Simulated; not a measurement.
# MoSe2 (model structure): what the settings do to the optical spectrum

Settings are changed, step by step, from a base run on MoSe2 (model structure). The structure is a model built here, which may or may not match a known phase.

Method: DFT, PBE, plane-wave PAW, default files, scalar-relativistic, independent-particle optical response without local fields.

## Step 1: Set-up

The cell holds 3 atoms: 1 Mo and 2 Se. Its edges and angles: a = 3.394 Å, b = 3.394 Å, c = 30.419 Å, α = 90.0°, β = 90.0°, γ = 60.0°. All S replaced by Se in a single layer of MoS2. Vacuum lies along c. The height across the vacuum is the one that the program set for its solve, not the one typed.

## Step 2: Relaxation

Spectra hang on bond lengths, so the cell is first brought to its minimum.

This step: DFT, PBE, plane-wave PAW, default files, scalar-relativistic, relaxation.

File input.yaml:

```yaml
crystal:
  lattice:
    - [3.3943956, 0.0, 0.0]
    - [1.6971978, 2.93963283, 0.0]
    - [0.0, 0.0, 19.08115]
  atoms:
    - { symbol: Mo, position: [0.66666667, 0.66666667, 0.5001731] }
    - { symbol: Se, position: [0.0, 0.0, 0.41327313] }
    - { symbol: Se, position: [0.0, 0.0, 0.58672687] }
  periodic: [true, true, false]
kpoints:
  mp_grid: { grid: [8, 8, 1] }
scf:
  occupations: { method: fermi_dirac, width: 0.05 }
hamiltonian:
  xc: pbe
  pseudopotentials: { kind: paw }
output:
  forces: true
  stress: true
relax:
  f_tol: 0.02
  max_steps: 50
  cell: {}
```

Command:

```console
> dft run input.yaml --threads 4 --pin off --max-ram 8192MiB --backend cpu --events-out ev --progress --plain --runs-dir out
```

Numbers of over 12 decimals in the logs are rounded to 6 here.

Output:

```text
[...]
cell:  # Å, volume = 290.3555 Å³
    - [3.319896, 0, 0]
    - [1.659948, 2.875114, 0]
    - [0, 0, 30.419393662002]
  atoms:
    - { symbol: Mo, position: [0.666667, 0.666667, 0.313671] }
    - { symbol: Se, position: [-5.650091695993075e-19, 3.7007434016308443e-17, 0.258808] }
    - { symbol: Se, position: [6.606721377757308e-19, 3.700743401630844e-17, 0.368534] }
[key lines of the parts left out:]
SCF converged after 8 iterations
Free energy (F): -15896.226448 eV
Fermi energy:    -4.585997 eV
P = ½ c Tr σ = 0.0008 N/m
```

Run time: 7.3 s. Hardware: 4 threads of Intel Xeon 6975P-C (Granite Rapids), shared host; peak memory 0.65 GiB.

With the open boundary the program solves in a cell lengthened to 30.4 Å along the normal; volumes below are of that cell.

Relaxation path:

```tsv
step	energy less that of the first step (eV)	largest force component (eV/Å)	volume (Å³)
1	0.0000	0.2094	303.53
2	-0.0372	0.0901	286.55
3	-0.0405	0.0889	290.75
4	-0.0409	0.0238	290.51
5	-0.0409	0.0003	290.36
6*	-0.0405	0.0003	290.36
```

Relaxation steps marked * repeat the geometry before them on a plane-wave basis chosen anew for their cell, so energy and pressure can jump there.

Forces are held to the 6 operations that the run works with; a distortion that breaks them can't arise in this run.

```tsv
cell as run	before	after	change
a (Å)	3.394	3.320	-2.2 %
b (Å)	3.394	3.320	-2.2 %
```

The atoms that moved most (Å, along periodic axes as changes of fractional coordinates times the final cell, across vacuum about the mean position):

```tsv
atom	dx	dy	dz	length
Se3	0.000	0.000	0.015	0.015
Se2	0.000	0.000	-0.013	0.013
```

Final coordinates:

```cif
data_structure
_symmetry_space_group_name_H-M 'P 1'
_symmetry_Int_Tables_number 1
_cell_length_a 3.3199
_cell_length_b 3.3199
_cell_length_c 30.4194
_cell_angle_alpha 90.000
_cell_angle_beta 90.000
_cell_angle_gamma 60.000
_cell_volume 290.36
loop_
_atom_site_label
_atom_site_type_symbol
_atom_site_fract_x
_atom_site_fract_y
_atom_site_fract_z
_atom_site_occupancy
Mo1 Mo 0.66667 0.66667 0.31367 1
Se2 Se 0.00000 0.00000 0.25881 1
Se3 Se 0.00000 0.00000 0.36853 1
```

The relaxation ends with a largest force component of 3.2e-4 eV/Å.

## Step 3: Spectrum

With the density converged, the vertical transitions are summed over the zone.

This step: DFT, PBE, plane-wave PAW, default files, scalar-relativistic, independent-particle optical response without local fields.

File input.yaml:

```yaml
crystal:
  lattice:
    - [3.3198958009, 0.0, 0.0]
    - [1.6599479004, 2.8751141015, 0.0]
    - [0.0, 0.0, 18.34]
  atoms:
    - { symbol: Mo, position: [0.6666666667, 0.6666666667, 0.5000006834] }
    - { symbol: Se, position: [0.0, 0.0, 0.4090021179] }
    - { symbol: Se, position: [0.0, 0.0, 0.5909978821] }
kpoints:
  mp_grid: { grid: [8, 8, 1] }
scf:
  occupations: { method: fixed }
hamiltonian:
  xc: pbe
  pseudopotentials: { kind: paw }
output:
  optics:
    e_range: [0, 15]
    de: 0.05
    sigma: 0.2
    nscf_kmesh: { grid: [21, 21, 1] }
    bands: { spectra_wanted_up_to: 15 }
```

Output:

```text
[...]
Crystal: 3 atoms, lattice volume = 175.057 Å³
Basis set: ecut = 420 eV, 3457 PW (Γ)
Bands: 28, of which v1, the nominal top of the filled ones, is band 23 counted from 1 (22 counted from 0)
[...]
k-points: 10 of 64 (time reversal used)
[...]
SCF 1 converged in 10 iterations: F = -15896.226465 eV  dr2 = 1.82e-12
[...]
SCF converged after 10 iterations
Free energy (F): -15896.226465 eV
[...]
Fermi energy:    0.583393 eV
[...]
(head of the table of spectra)
# eps_inf(xx yy zz) = 6.817939 6.817939 3.911789
# eps_inf_bands = all
# eps_inf_summed_bands(xx yy zz) = 6.791829 6.791829 3.888035
# eps_inf_completed(xx yy zz) = 6.817939 6.817939 3.911789
# k_sum = mesh_cells
# eps2_relative_error = 0.0068
# eps_inf_relative_error = 0.0037
# f_sum_n_eff(xx yy zz) = 22.116155 22.116155 22.358309 of n_electrons = 46.000000
# f_sum_n_eff_momentum_only(xx yy zz) = 19.982390 19.982390 20.104425
# n_bands = 64
# n_bands_set_by = photon_energy
# valid_up_to_ev = 21.212014
# evaluated_top_ev = 85.450000
# all_electron_strengths = true
# band_completion = completed
# lanczos_steps = 8
# wanted_up_to_ev = 15.000000
# change_inside_cells = 0.0008 (estimated)
```

Elapsed: 20 s, on 4 threads; peak memory 1.3 GiB; 75 s of CPU time.

This step gave:

```
static polarisability along x                         : 8.491 Å
onset (0.5 % absorbance, or the direct gap if higher) : 1.448 eV
strongest absorbance peak                             : 3.135 eV
peak absorbance                                       : 20.30 %
least direct gap on the mesh                          : 1.448 eV
bands summed                                          : 64
spectra valid up to                                   : 21.21 eV
program's estimate of the k-sum error in Im epsilon   : 0.68 %
electrons in the f-sum                                : 22.12
```

The absorbance of the free sheet, E ∥ x or y has structure finer than the step of the table below, so its rows give means over 0.5 eV, whole bins alone (the curve runs from 0 to 15 eV). Peaks (eV: height): 2.45: 19.9, 3.15: 20.3, 3.95: 19.1, 5.75: 16.9, 9.80: 17.0.

Table of absorbance of the free sheet, E ∥ x or y by photon energy; means over each step:

```tsv
photon energy (eV)	absorbance of the free sheet, E ∥ x or y (%)
0.5	0
1.0	0.0440
1.5	2.70
2.0	7.60
2.5	17.2
3.0	17.9
3.5	16.6
4.0	17.7
4.5	15.2
5.0	14.1
5.5	15.5
6.0	13.3
6.5	7.29
7.0	7.18
7.5	4.87
8.0	7.26
8.5	6.98
9.0	9.02
9.5	14.7
10.0	15.7
10.5	14.0
11.0	13.6
11.5	11.9
12.0	9.67
12.5	10.7
13.0	8.20
13.5	7.77
14.0	8.00
14.5	7.40
```

## Step 4: Sum at the mesh points, 20×20×1

How good is the plain sum over mesh points?

input.yaml, as its differences from that of step 3:

```diff
@@ -21,3 +21,4 @@
     sigma: 0.2
-    nscf_kmesh: { grid: [21, 21, 1] }
+    nscf_kmesh: { grid: [20, 20, 1] }
+    kdotp_interpolation: "off"
     bands: { spectra_wanted_up_to: 15 }
```

Output:

```text
[...]
Crystal: 3 atoms, lattice volume = 175.057 Å³
Basis set: ecut = 420 eV, 3457 PW (Γ)
Bands: 28, of which v1, the nominal top of the filled ones, is band 23 counted from 1 (22 counted from 0)
[...]
k-points: 10 of 64 (time reversal used)
[...]
SCF 1 converged in 10 iterations: F = -15896.226465 eV  dr2 = 1.82e-12
[...]
SCF converged after 10 iterations
Free energy (F): -15896.226465 eV
[...]
Fermi energy:    0.583393 eV
[...]
(head of the table of spectra)
# eps_inf(xx yy zz) = 6.818082 6.818082 3.911969
# eps_inf_bands = all
# eps_inf_summed_bands(xx yy zz) = 6.791981 6.791981 3.888287
# eps_inf_completed(xx yy zz) = 6.818082 6.818082 3.911969
# k_sum = mesh_points (output.optics.kdotp_interpolation: off)
# eps_inf_relative_error = 0.0021
# f_sum_n_eff(xx yy zz) = 22.116101 22.116101 22.362767 of n_electrons = 46.000000
# f_sum_n_eff_momentum_only(xx yy zz) = 19.982394 19.982394 20.107464
# n_bands = 64
# n_bands_set_by = photon_energy
# valid_up_to_ev = 21.332260
# evaluated_top_ev = 85.150000
# all_electron_strengths = true
# band_completion = completed
# lanczos_steps = 8
# wanted_up_to_ev = 15.000000
```

Run time: 10 s. Hardware: 4 threads; peak memory 0.93 GiB; 38 s of CPU time.

This step gave:

| Property | Result |
| --- | --- |
| least direct gap on the mesh | 1.497 eV |
| spectra valid up to | 21.33 eV |

The sum runs over mesh points 0.11 Å⁻¹ apart with no interpolation, so peaks are partly noise of the mesh and static values carry its error.

The absorbance of the free sheet has structure finer than the step of the table below, so its rows give means over 0.5 eV, whole bins alone (the curve runs from 0 to 15 eV). Peaks (eV: height): base run 2.45: 19.9, 3.15: 20.3, 3.95: 19.1, 5.75: 16.9, 9.80: 17.0; sum at the mesh points, 20×20×1 2.45: 19.9, 3.10: 20.0, 3.90: 20.0, 5.75: 17.0, 9.85: 17.5, 12.00: 11.5.

The runs together. Table of absorbance of the free sheet by photon energy; means over each step:

```tsv
photon energy (eV)	base run (%)	sum at the mesh points, 20×20×1 (%)
0.5	0	0
1.0	0.0440	0.0422
1.5	2.70	2.70
2.0	7.60	7.61
2.5	17.2	17.2
3.0	17.9	17.8
3.5	16.6	16.5
4.0	17.7	17.7
4.5	15.2	15.4
5.0	14.1	14.1
5.5	15.5	15.5
6.0	13.3	13.3
6.5	7.29	7.29
7.0	7.18	7.27
7.5	4.87	4.70
8.0	7.26	7.33
8.5	6.98	7.06
9.0	9.02	8.83
9.5	14.7	14.7
10.0	15.7	15.8
10.5	14.0	14.1
11.0	13.6	13.5
11.5	11.9	11.5
12.0	9.67	10.4
12.5	10.7	10.2
13.0	8.20	8.43
13.5	7.77	7.74
14.0	8.00	8.01
14.5	7.40	7.31
```

The static polarisability stays at 8.49 Å and the least direct gap goes from 1.45 to 1.50 eV, in 52 % of the base run's time.

## Step 5: Norm-conserving files

Norm-conserving potentials need a higher cutoff and treat the core region otherwise than PAW, so they check the potentials.

This step: DFT, PBE, plane waves, norm-conserving files, scalar-relativistic, independent-particle optical response without local fields.

input.yaml, as its differences from that of step 4:

```diff
@@ -15,3 +15,3 @@
   xc: pbe
-  pseudopotentials: { kind: paw }
+  pseudopotentials: { kind: nc }
 output:
@@ -21,4 +21,3 @@
     sigma: 0.2
-    nscf_kmesh: { grid: [20, 20, 1] }
-    kdotp_interpolation: "off"
+    nscf_kmesh: { grid: [21, 21, 1] }
     bands: { spectra_wanted_up_to: 15 }
```

Output:

```text
[...]
Crystal: 3 atoms, lattice volume = 175.057 Å³
Basis set: ecut = 1170.089609 eV, 15907 PW (Γ)
Bands: 28, of which v1, the nominal top of the filled ones, is band 23 counted from 1 (22 counted from 0)
[...]
k-points: 10 of 64 (time reversal used)
[...]
SCF 1 converged in 9 iterations: F = -8511.890391 eV  dr2 = 4.37e-8
[...]
SCF converged after 9 iterations
Free energy (F): -8511.890391 eV
[...]
Fermi energy:    0.746166 eV
[...]
(head of the table of spectra)
# eps_inf(xx yy zz) = 6.831938 6.831938 3.919441
# eps_inf_bands = all
# eps_inf_summed_bands(xx yy zz) = 6.797640 6.797640 3.887540
# eps_inf_completed(xx yy zz) = 6.831938 6.831938 3.919441
# k_sum = mesh_cells
# eps2_relative_error = 0.0068
# eps_inf_relative_error = 0.0038
# f_sum_n_eff(xx yy zz) = 23.590368 23.590368 23.819374 of n_electrons = 46.000000
# f_sum_n_eff_momentum_only(xx yy zz) = 21.941324 21.941324 22.209993
# n_bands = 65
# n_bands_set_by = photon_energy
# valid_up_to_ev = 21.696869
# evaluated_top_ev = 85.850000
# band_completion = completed
# lanczos_steps = 13
# wanted_up_to_ev = 15.000000
# change_inside_cells = 0.0007 (estimated)
```

The job ended after 77 s (4 threads; peak memory 3 GiB; 4.9 min of CPU time).

This step gave:

* static polarisability along x: 8.511 Å
* onset (0.5 % absorbance, or the direct gap if higher): 1.450 eV
* strongest absorbance peak: 3.123 eV
* peak absorbance: 20.43 %
* least direct gap on the mesh: 1.450 eV
* bands summed: 65
* spectra valid up to: 21.70 eV
* electrons in the f-sum: 23.59

The absorbance of the free sheet has structure finer than the step of the table below, so its rows give means over 0.5 eV, whole bins alone (the curve runs from 0 to 15 eV). Peaks (eV: height): base run 2.45: 19.9, 3.15: 20.3, 3.95: 19.1, 5.75: 16.9, 9.80: 17.0; norm-conserving files 2.45: 20.0, 3.10: 20.4, 3.95: 19.1, 5.70: 16.8, 9.80: 16.6.

The runs together. Absorbance of the free sheet against photon energy; means over each step:

```tsv
photon energy (eV)	base run (%)	norm-conserving files (%)
0.5	0	0
1.0	0.0440	0.0432
1.5	2.70	2.69
2.0	7.60	7.64
2.5	17.2	17.3
3.0	17.9	18.1
3.5	16.6	16.5
4.0	17.7	17.7
4.5	15.2	15.3
5.0	14.1	14.0
5.5	15.5	15.5
6.0	13.3	13.1
6.5	7.29	7.24
7.0	7.18	7.15
7.5	4.87	4.81
8.0	7.26	7.33
8.5	6.98	6.97
9.0	9.02	9.00
9.5	14.7	14.5
10.0	15.7	15.5
10.5	14.0	13.8
11.0	13.6	13.4
11.5	11.9	11.7
12.0	9.67	9.50
12.5	10.7	10.6
13.0	8.20	8.02
13.5	7.77	7.56
14.0	8.00	7.81
14.5	7.40	7.22
```

The static polarisability goes from 8.49 to 8.51 Å, the least direct gap stays at 1.45 eV, the onset stays at 1.45 eV and the strongest peak goes from 3.13 to 3.12 eV, at 3.9 times the base run's time.

## Step 6: Cost and result

Times are for 4 threads of Intel Xeon 6975P-C (Granite Rapids), shared host. The series side by side:

```tsv
no.	run	least direct gap on the mesh (eV)	static polarisability along x (Å)	time	memory (GiB)
1	spectrum	1.448	8.491	20 s	1.3
2	sum at the mesh points, 20×20×1 (k not converged)	1.497	8.491	10 s	0.93
3	norm-conserving files	1.450	8.511	77 s	3.0
```

## Step 7: Results

```
static polarisability along x                         : 8.49 Å
onset (0.5 % absorbance, or the direct gap if higher) : 1.45 eV
strongest absorbance peak                             : 3.13 eV
peak absorbance                                       : 20.3 %
```

**Reading.** The static polarisability changes by under 1 % in “norm-conserving files” and “sum at the mesh points, 20×20×1”. Lines 0.2 eV wide carry a tail of absorption under the direct gap, past the threshold already at 1.28 eV. Across the runs of step 6 the least direct gap on the mesh runs from 1.45 eV (spectrum) to 1.50 eV (sum at the mesh points, 20×20×1 (k not converged)), while the wall time spans a factor of 7.5. Excitons and phonon-assisted transitions are missing, and so are local fields; PBE gaps are as a rule too small, which pulls the onset down and the polarisability up. In the base run ε includes the program's bounded estimate of what the bands above those summed add. In the base run the cell is 18.3 Å high, and the in-plane polarisability is (ε − 1) times that height over 4π; a run in another cell uses its own height.

[Logs are printed without paths, hosts, clocks, repeated set-up lines and the standing remarks that a program may print on its own settings, such as how far it seeks lower states.]

[Hosts, paths, dates, database ids (printed as entryN), source tags and the programs' standing remarks are cut or masked in the printed files.]
